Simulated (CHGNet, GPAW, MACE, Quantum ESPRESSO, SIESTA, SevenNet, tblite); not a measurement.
# SIESTA runs on Pmmn (COD entry) TiNCl, displaced supercell (72 atoms)

How do the settings of SIESTA change the result for Pmmn (COD entry) TiNCl, displaced supercell (72 atoms)? A plane-wave run serves as the yardstick.

Program: SIESTA 5.4.2. Level of theory: the method is named at each step. Results are calculated unless marked as measured.

### 1. The starting structure

The cell holds 72 atoms: 24 Ti, 24 N and 24 Cl. Cell: a = 13.553 Å, b = 12.283 Å, c = 7.803 Å, α = 90.0°, β = 90.0°, γ = 90.0°. It derives from TiNCl (Pmmn (measured, COD)), repeated 4×3×1. Pmmn (COD entry) TiNCl (cell 3.258, 3.937, 7.803, 90, 90, 90), 4 x 3 x 1 conventional cells, biaxial (x, y) strain +4 %; every coordinate displaced by a Gaussian of 0.03 Å. Then every atom was moved at random, 0.05 Å r.m.s. a Cartesian component.

The yardstick, on the same geometry:

| Item | Value |
| --- | --- |
| method | Kohn-Sham DFT, PBE, SSSP efficiency 1.3.0 pseudopotentials, plane waves (Quantum ESPRESSO 7.5); sssp-pbe-1.3.0-efficiency, cutoffs 60/480 Ry, Γ point |
| r.m.s. force component | 0.8322 eV/Å |
| longest force | 3.915 eV/Å |
| pressure | -5.806 GPa |
| gap (highest filled to lowest empty level) | 0.6394 eV |
| time | 19 min on 1 thread of Arm Neoverse V2, shared host |
| CPU time | 19 min |

### 2. PBE, DZP, shift 0.01 Ry, mesh 500 Ry

Method: Kohn-Sham DFT, PBE, PseudoDojo 0.4.1 norm-conserving pseudopotentials (converted to PSML), numerical atomic orbitals (DZP), diagonalisation.

The .psml files are PseudoDojo norm-conserving potentials that we converted to this format, checked against plane waves on the same files for H, C, O, Si, Ge and Ca alone.

Input file input.fdf:

```
SystemLabel cell
NumberOfAtoms 72
NumberOfSpecies 3
%block ChemicalSpeciesLabel
  1 22 Ti
  2 7 N
  3 17 Cl
%endblock ChemicalSpeciesLabel
LatticeConstant 1.0 Ang
%block LatticeVectors
  13.55328 0.00000 0.00000
  0.00000 12.28344 0.00000
  0.00000 0.00000 7.80300
%endblock LatticeVectors
PAO.BasisSize DZP
PAO.EnergyShift 0.01 Ry
XC.Functional GGA
XC.Authors PBE
MeshCutoff 500 Ry
%block kgrid_Monkhorst_Pack
  1 0 0 0.0
  0 1 0 0.0
  0 0 1 0.0
%endblock kgrid_Monkhorst_Pack
SolutionMethod diagon
OccupationFunction FD
ElectronicTemperature 580 K
SCF.Mixer.Method Pulay
SCF.Mixer.Weight 0.15
SCF.Mixer.History 8
SCF.Mix Hamiltonian
MaxSCFIterations 300
SCF.DM.Tolerance 1e-04
SCF.H.Tolerance 1.0e-3 eV
WriteForces T
Write.HirshfeldPop T
Write.VoronoiPop T
Write.DM F
Write.H F
XML.Write F
AtomicCoordinatesFormat Fractional
%block AtomicCoordinatesAndAtomicSpecies
  0.99500 0.16853 0.09541 1
  0.12866 0.99889 0.89691 1
  0.12544 0.15955 0.93986 2
  0.00352 0.99799 0.04113 2
  0.12576 0.17434 0.32227 3
  0.99523 0.00092 0.66570 3
  0.00190 0.49988 0.10367 1
  0.12331 0.33132 0.90051 1
  0.12621 0.49866 0.95385 2
  0.00193 0.32990 0.03831 2
  0.12595 0.50224 0.32496 3
  0.00680 0.33539 0.66552 3
  0.00406 0.83297 0.09508 1
  0.12355 0.66710 0.89720 1
  0.12947 0.82906 0.94428 2
  0.99992 0.66794 0.06282 2
  0.12578 0.84339 0.33586 3
  0.00219 0.67164 0.67356 3
  0.26062 0.17310 0.10547 1
  0.36662 0.99453 0.89016 1
  0.37334 0.16382 0.96152 2
  0.24296 0.99819 0.06459 2
  0.38364 0.16772 0.32107 3
  0.24886 0.99128 0.67638 3
  0.24698 0.50762 0.10691 1
  0.37454 0.32820 0.89605 1
  0.37392 0.49700 0.94669 2
  0.24338 0.33515 0.05011 2
  0.37000 0.50455 0.32386 3
  0.25244 0.33592 0.66256 3
  0.24776 0.84113 0.11041 1
  0.37992 0.67385 0.90709 1
  0.37212 0.83801 0.95286 2
  0.24758 0.66658 0.05439 2
  0.37176 0.82734 0.33785 3
  0.25119 0.66660 0.67307 3
  0.48815 0.17051 0.10142 1
  0.62529 0.99606 0.90788 1
  0.62445 0.16422 0.95474 2
  0.49465 0.99460 0.05595 2
  0.63416 0.17754 0.32325 3
  0.50109 0.99979 0.67738 3
  0.50175 0.50287 0.08923 1
  0.62691 0.32819 0.90544 1
  0.62619 0.50174 0.93911 2
  0.50437 0.33888 0.04352 2
  0.63259 0.49429 0.33136 3
  0.49664 0.33284 0.65510 3
  0.49994 0.83377 0.11106 1
  0.62199 0.66894 0.89180 1
  0.62220 0.83352 0.95980 2
  0.50571 0.65973 0.05669 2
  0.63069 0.84119 0.32772 3
  0.50352 0.66260 0.67580 3
  0.74975 0.16501 0.09750 1
  0.87633 0.00074 0.89857 1
[... 12 atom lines left out ...]
  0.87164 0.83332 0.95557 2
  0.75386 0.66355 0.04223 2
  0.86972 0.82187 0.33624 3
  0.75192 0.65939 0.66660 3
%endblock AtomicCoordinatesAndAtomicSpecies
```

The run is started by

```
$ OMP_NUM_THREADS=1 mpirun -np 2 siesta < input.fdf > output.txt
```

The log of the run:

```text
Version         : 5.4.2
reinit: System Name:
reinit: System Label: cell
initatom: Reading input for the pseudopotentials and atomic orbitals ----------
Species number:   1 Atomic number:   22 Label: Ti
Species number:   2 Atomic number:    7 Label: N
Species number:   3 Atomic number:   17 Label: Cl
Ground state valence configuration (from tables):   4s02  4p00  3d02  4f00
Ground state valence configuration (from tables):   2s02  2p03  3d00  4f00
Ground state valence configuration (from tables):   3s02  3p05  3d00  4f00
---- Processing specs for species: Ti
GGA--PBE XC_GGA_X_PBE--XC_GGA_C_PBE pb
Semicore shell(s) with  8 electrons included in the valence for Ti
---- Processing specs for species: N
GGA--PBE XC_GGA_X_PBE--XC_GGA_C_PBE pb
---- Processing specs for species: Cl
GGA--PBE XC_GGA_X_PBE--XC_GGA_C_PBE pb
Semicore shell(s): 3s 3p
Fallback to non-perturbative polarization scheme for Ti
Please see the manual if this is not desired in principle
Ti pseudopotential only contains V_ls up to l=2 -- lmxkb reset.
N pseudopotential only contains V_ls up to l=1 -- lmxkb reset.
Cl pseudopotential only contains V_ls up to l=2 -- lmxkb reset.
Using PAO.SplitTailNorm
%block ChemicalSpeciesLabel
    1   22 Ti                      # Species index, atomic number, species label
    2    7 N                       # Species index, atomic number, species label
    3   17 Cl                      # Species index, atomic number, species label
%endblock ChemicalSpeciesLabel
%block PAO.Basis                 # Define Basis set
Ti                    5                    # Species label, number of l-shells
 n=3   0   1                         # n, l, Nzeta
   2.839
   1.000
 n=4   0   2                         # n, l, Nzeta
   7.610      5.692
   1.000      1.000
 n=3   1   1                         # n, l, Nzeta
   3.183
   1.000
 n=4   1   1                         # n, l, Nzeta
   7.610
   1.000
 n=3   2   2                         # n, l, Nzeta
   5.233      3.462
[...]
N                     2                    # Species label, number of l-shells
 n=2   0   2                         # n, l, Nzeta
[...]
n=2   1   2 P   1                   # n, l, Nzeta, Polarization, NzetaPol
[...]
Cl                    2                    # Species label, number of l-shells
 n=3   0   2                         # n, l, Nzeta
[...]
n=3   1   2 P   1                   # n, l, Nzeta, Polarization, NzetaPol
   5.047      3.483
   1.000      1.000
%endblock PAO.Basis
coor:   Atomic-coordinates input format  =     Fractional
siesta: System type = bulk
initatomlists: Number of atoms, orbitals, and projectors:     72  1080  1056
siesta: ******************** Simulation parameters ****************************
Total number of electrons:   576.000000
Total ionic charge:   576.000000
 Kpoints in:            1 . Kpoints trimmed:            1
siesta: k-grid: Number of k-points = 1
siesta: k-points from Monkhorst-Pack grid
siesta: k-cutoff (effective) =     3.902 Ang
siesta: k-point supercell and displacements
siesta: k-grid:     1     0     0      0.000
siesta: k-grid:     0     1     0      0.000
siesta: k-grid:     0     0     1      0.000
                     ====================================
                        Single-point calculation
                     ====================================
outcell: Unit cell vectors (Ang):
       13.553280    0.000000    0.000000
        0.000000   12.283440    0.000000
        0.000000    0.000000    7.803000
outcell: Cell vector modules (Ang)   :   13.553280   12.283440    7.803000
outcell: Cell angles (23,13,12) (deg):     90.0000     90.0000     90.0000
outcell: Cell volume (Ang**3)        :   1299.0505
Gamma-point calculation with interaction between periodic images
Gamma-point calculation with interaction between periodic images
Some features might not work optimally:
Some features might not work optimally:
e.g. DM initialization from atomic data
e.g. DM initialization from atomic data
new_DM -- step:     1
Initializing Density Matrix...
Attempting to read DM from file... Failed...
DM filled with atomic data:
InitMesh: MESH = 192 x 180 x 108 = 3732480
InitMesh: Mesh cutoff (required, used) =   500.000   529.452 Ry
stepf: Fermi-Dirac step function
        iscf     Eharris(eV)        E_KS(eV)     FreeEng(eV)     dDmax    Ef(eV) dHmax(eV)
   scf:    1   -55454.199887   -56047.341074   -56047.341074  1.759155 -4.374937 16.498268
   scf:    2   -56408.846464   -56260.198046   -56260.198046  0.118279 -5.231183  8.282306
   scf:    3   -56239.877155   -56301.328409   -56301.423248  0.454900 -5.400752  6.037483
[...]
scf:   14   -56317.369854   -56317.369819   -56317.376640  0.000346 -5.582107  0.002214
   scf:   15   -56317.369818   -56317.369819   -56317.376642  0.000072 -5.582124  0.000928
SCF Convergence by DM+H criterion
max |DM_out - DM_in|         :     0.0000721221
max |H_out - H_in|      (eV) :     0.0009281111
SCF cycle converged after 15 iterations
Using DM_out to compute the final energy and forces
siesta: E_KS(eV) =           -56317.3698
siesta: E_KS - E_eggbox =    -56317.3698
siesta: Atomic forces (eV/Ang):
     1    1.119770   -0.704701   -1.013121
     2   -1.016793    1.080476    1.724015
     3    0.036514    0.837256    0.439423
[...]
71    0.331897    0.245430   -0.430822
    72    0.049472    0.188105   -0.017026
----------------------------------------
   Tot   -0.003694    0.008168    0.019329
----------------------------------------
   Max    3.360609
   Res    0.821909    sqrt( Sum f_i^2 / 3N )
----------------------------------------
   Max    3.360609    constrained
Stress tensor Voigt[x,y,z,yz,xz,xy] (kbar):       86.13      107.72       11.86        1.61        1.03        0.64
(Free)E + p*V (eV/cell)   -56372.9726
Target enthalpy (eV/cell)   -56317.3766
siesta: Program's energy decomposition (eV):
siesta: Ebs     =    -13153.253757
siesta: Eions   =     87553.029906
siesta: Ena     =     16554.923179
siesta: Ekin    =     23262.783707
siesta: Enl     =      1322.296320
siesta: DEna    =       640.659872
siesta: DUscf   =        30.905098
siesta: Ex      =     -9821.019598
siesta: Ec      =      -754.888491
siesta: Exc     =    -10575.908089
siesta: Eharris =    -56317.369818
siesta: Etot    =    -56317.369819
siesta: FreeEng =    -56317.376642
siesta: Final energy (eV):
siesta:  Band Struct. =  -13153.253757
siesta:       Kinetic =   23262.783707
siesta:       Hartree =   24440.983468
siesta:         Exch. =   -9821.019598
siesta:         Corr. =    -754.888491
siesta:   Exch.-corr. =  -10575.908089
siesta:  Ion-electron =  -74211.040863
siesta:       Ion-ion =  -19234.188042
siesta:         Total =  -56317.369819
siesta:         Fermi =      -5.582124
siesta: Stress tensor (static) (eV/Ang**3):
siesta:     0.053757    0.000402    0.000645
siesta:     0.000402    0.067231    0.001007
siesta:     0.000645    0.001006    0.007403
siesta: Cell volume =       1299.050476 Ang**3
siesta: Pressure (static):
siesta:                Solid            Molecule  Units
siesta:          -0.00046612         -0.00079868  Ry/Bohr**3
siesta:          -0.04279740         -0.07333122  eV/Ang**3
siesta:         -68.56899848       -117.48957268  kBar
    Orbital volume contribution        =          37.694282 eV
    (Free)E + p_basis*V_orbitals       =      -56279.682360 eV
    (Free)Eharris+ p_basis*V_orbitals  =      -56279.682359 eV
Hirshfeld Atomic Populations:
Atom #   charge [q] valence [e]  Species
     1     0.345457   11.654543  Ti
     2     0.330429   11.669571  Ti
     3    -0.286260    5.286260  N
     4    -0.292210    5.292210  N
     5    -0.081868    7.081868  Cl
     6    -0.057937    7.057937  Cl
     7     0.353993   11.646007  Ti
[...]
9    -0.291430    5.291430  N
[...]
11    -0.014594    7.014594  Cl
[...]
--------------------
 Total    -0.000033
Voronoi Atomic Populations:
Atom #   charge [q] valence [e]  Species
[...]
67     0.442033   11.557967  Ti
    68     0.441288   11.558712  Ti
    69    -0.370238    5.370238  N
    70    -0.361826    5.361826  N
    71    -0.094407    7.094407  Cl
    72    -0.096199    7.096199  Cl
--------------------
 Total    -0.000034
```

Banners, paths, timers and routine set-up lines are dropped from the logs unmarked, and long logs keep their key lines alone; longer cuts are marked.

Numbers from this run, and their distance from the reference:

```
r.m.s. force component                           : 0.8219 eV/Å
r.m.s. difference of force components            : 55.93 meV/Å
longest difference of force vectors              : 183 meV/Å
force difference over r.m.s. force               : 6.721 %
slope of forces against the reference's          : 0.9855
correlation of force components                  : 0.9978
gap (highest filled to lowest empty level) : 0.5195 eV
gap difference                                   : -0.1199 eV
pressure                                         : -6.857 GPa
pressure difference                              : -1.051 GPa
```

Length of the force difference by element (eV/Å):

| element | atoms | mean | most |
| --- | --- | --- | --- |
| Cl | 24 | 0.099 | 0.18 |
| N | 24 | 0.059 | 0.100 |
| Ti | 24 | 0.11 | 0.16 |

Levels nearest the highest filled one (eV from it): -1.25, -1.21, -1.18, -1.15, -1.12, -1.07, -1.04, -0.95, -0.92, -0.84, -0.76, 0.00, 0.52, 1.12, 1.18, 1.22, 1.26, 1.27, 1.32, 1.32, 1.37, 1.40, 1.42, 1.43.

Local excerpt of 12 atoms (numbers count through the whole input) about Ti37, which bears the longest force; x, y, z are measured from there.

| atom | x | y | z | distance (Å) | bonds | Hirshfeld charge (e) | Fx | Fy | Fz (eV/Å) |
| --- | --- | --- | --- | --- | --- | --- | --- | --- | --- |
| Ti37 | 0.00 | 0.00 | 0.00 | 0.00 | 6 | 0.35 | 3.36 | -0.60 | -1.85 |
| N21 | -1.56 | -0.08 | -1.09 | 1.90 | 4 | -0.30 | -0.07 | 0.44 | -1.17 |
| N46 | 0.22 | 2.07 | -0.45 | 2.13 | 4 | -0.30 | -1.27 | -1.79 | -0.13 |
| N39 | 1.85 | -0.08 | -1.14 | 2.17 | 4 | -0.29 | -0.40 | 0.22 | 0.05 |
| N40 | 0.09 | -2.16 | -0.35 | 2.19 | 4 | -0.29 | -0.12 | 0.43 | -0.29 |
| Cl23 | -1.42 | -0.03 | 1.71 | 2.22 | 2 | 0.03 | -0.67 | 0.04 | 2.34 |
| Cl41 | 1.98 | 0.09 | 1.73 | 2.63 | 2 | -0.07 | -0.54 | -0.20 | 0.67 |
| Ti26 | -1.54 | 1.94 | -1.60 | 2.95 | 6 | 0.35 | 0.12 | 2.43 | 0.42 |
| Ti19 | -3.08 | 0.03 | 0.03 | 3.08 | 6 | 0.34 | -2.99 | 0.12 | -1.20 |
| Ti44 | 1.88 | 1.94 | -1.53 | 3.10 | 6 | 0.34 | 0.16 | 0.25 | 0.10 |
| Ti20 | -1.65 | -2.16 | -1.65 | 3.18 | 6 | 0.35 | 1.57 | -0.76 | 2.83 |
| Ti38 | 1.86 | -2.14 | -1.51 | 3.21 | 6 | 0.34 | -0.74 | 0.43 | 0.64 |

Forces lie 6.7 % from the reference's.

### 3. PBE, DZP, shift 0.01 Ry, mesh 200 Ry

Method: Kohn-Sham DFT, PBE, PseudoDojo 0.4.1 norm-conserving pseudopotentials (converted to PSML), numerical atomic orbitals (DZP), diagonalisation.

Edit input.fdf of step 2 so:

```diff
@@ -18,3 +18,3 @@
 XC.Authors PBE
-MeshCutoff 500 Ry
+MeshCutoff 200 Ry
 %block kgrid_Monkhorst_Pack
```

The log of the run:

```text
Version         : 5.4.2
reinit: System Name:
reinit: System Label: cell
initatom: Reading input for the pseudopotentials and atomic orbitals ----------
Species number:   1 Atomic number:   22 Label: Ti
Species number:   2 Atomic number:    7 Label: N
Species number:   3 Atomic number:   17 Label: Cl
Ground state valence configuration (from tables):   4s02  4p00  3d02  4f00
Ground state valence configuration (from tables):   2s02  2p03  3d00  4f00
Ground state valence configuration (from tables):   3s02  3p05  3d00  4f00
---- Processing specs for species: Ti
GGA--PBE XC_GGA_X_PBE--XC_GGA_C_PBE pb
Semicore shell(s) with  8 electrons included in the valence for Ti
---- Processing specs for species: N
GGA--PBE XC_GGA_X_PBE--XC_GGA_C_PBE pb
---- Processing specs for species: Cl
[... lines left out ...]
Total number of electrons:   576.000000
[... lines left out ...]
stepf: Fermi-Dirac step function
        iscf     Eharris(eV)        E_KS(eV)     FreeEng(eV)     dDmax    Ef(eV) dHmax(eV)
[... lines left out ...]
SCF Convergence by DM+H criterion
[... lines left out ...]
SCF cycle converged after 15 iterations
[... lines left out ...]
   Max    3.368193
[... lines left out ...]
   Max    3.368193    constrained
Stress tensor Voigt[x,y,z,yz,xz,xy] (kbar):       85.93      107.74       11.68        1.61        1.03        0.65
[... lines left out ...]
siesta: Eharris =    -56317.383328
siesta: Etot    =    -56317.383328
siesta: FreeEng =    -56317.390166
siesta: Final energy (eV):
siesta:  Band Struct. =  -13153.253752
siesta:       Kinetic =   23262.809400
siesta:       Hartree =   24441.010366
siesta:         Exch. =   -9820.893957
siesta:         Corr. =    -755.025513
siesta:   Exch.-corr. =  -10575.919470
siesta:  Ion-electron =  -74211.097143
siesta:       Ion-ion =  -19234.186481
siesta:         Total =  -56317.383328
siesta:         Fermi =      -5.582258
siesta: Stress tensor (static) (eV/Ang**3):
siesta:     0.053635    0.000408    0.000643
siesta:     0.000408    0.067245    0.001007
siesta:     0.000643    0.001007    0.007290
siesta: Cell volume =       1299.050476 Ang**3
siesta: Pressure (static):
siesta:                Solid            Molecule  Units
siesta:          -0.00046532         -0.00079702  Ry/Bohr**3
siesta:          -0.04272345         -0.07317889  eV/Ang**3
siesta:         -68.45051766       -117.24550446  kBar
    Orbital volume contribution        =          37.694282 eV
    (Free)E + p_basis*V_orbitals       =      -56279.695883 eV
    (Free)Eharris+ p_basis*V_orbitals  =      -56279.695883 eV
Hirshfeld Atomic Populations:
Atom #   charge [q] valence [e]  Species
     1     0.345455   11.654545  Ti
     2     0.330420   11.669580  Ti
     3    -0.286262    5.286262  N
     4    -0.292220    5.292220  N
     5    -0.081861    7.081861  Cl
     6    -0.057906    7.057906  Cl
     7     0.353985   11.646015  Ti
[...]
9    -0.291430    5.291430  N
[...]
11    -0.014574    7.014574  Cl
[...]
--------------------
 Total    -0.000040
Voronoi Atomic Populations:
Atom #   charge [q] valence [e]  Species
[...]
67     0.442600   11.557400  Ti
    68     0.441298   11.558702  Ti
    69    -0.370600    5.370600  N
    70    -0.361436    5.361436  N
    71    -0.093957    7.093957  Cl
    72    -0.096047    7.096047  Cl
--------------------
 Total    -0.000036
```

Against the reference:

```
r.m.s. force component                           : 0.8228 eV/Å
r.m.s. difference of force components            : 56.45 meV/Å
longest difference of force vectors              : 200.5 meV/Å
force difference over r.m.s. force               : 6.784 %
slope of forces against the reference's          : 0.9865
correlation of force components                  : 0.9977
gap (highest filled to lowest empty level) : 0.5192 eV
gap difference                                   : -0.1202 eV
pressure                                         : -6.845 GPa
pressure difference                              : -1.039 GPa
energy less the same-level run's                 : -0.1878 meV/atom
r.m.s. force difference from the same-level run  : 4.24 meV/Å
```

Against the first run (6.7 %), the force difference from the reference is 6.8 %: the change moves forces by 4.2 meV/Å r.m.s., so most of the difference comes from elsewhere.

(Part 1 of 2 ends here.)

[Also dropped from logs without a mark: logging warnings of Python, and SIESTA's first energy breakdown and zero terms.]

[Logs are printed without paths, hosts, clocks, repeated set-up lines and the standing remarks that a program may print on its own settings, such as how far it seeks lower states.]

[Hosts, paths, dates, database ids (printed as entryN), source tags and the programs' standing remarks are cut or masked in the printed files.]

[In the cut log the line «Semicore shell(s)» belongs to another species than the heading above it.]
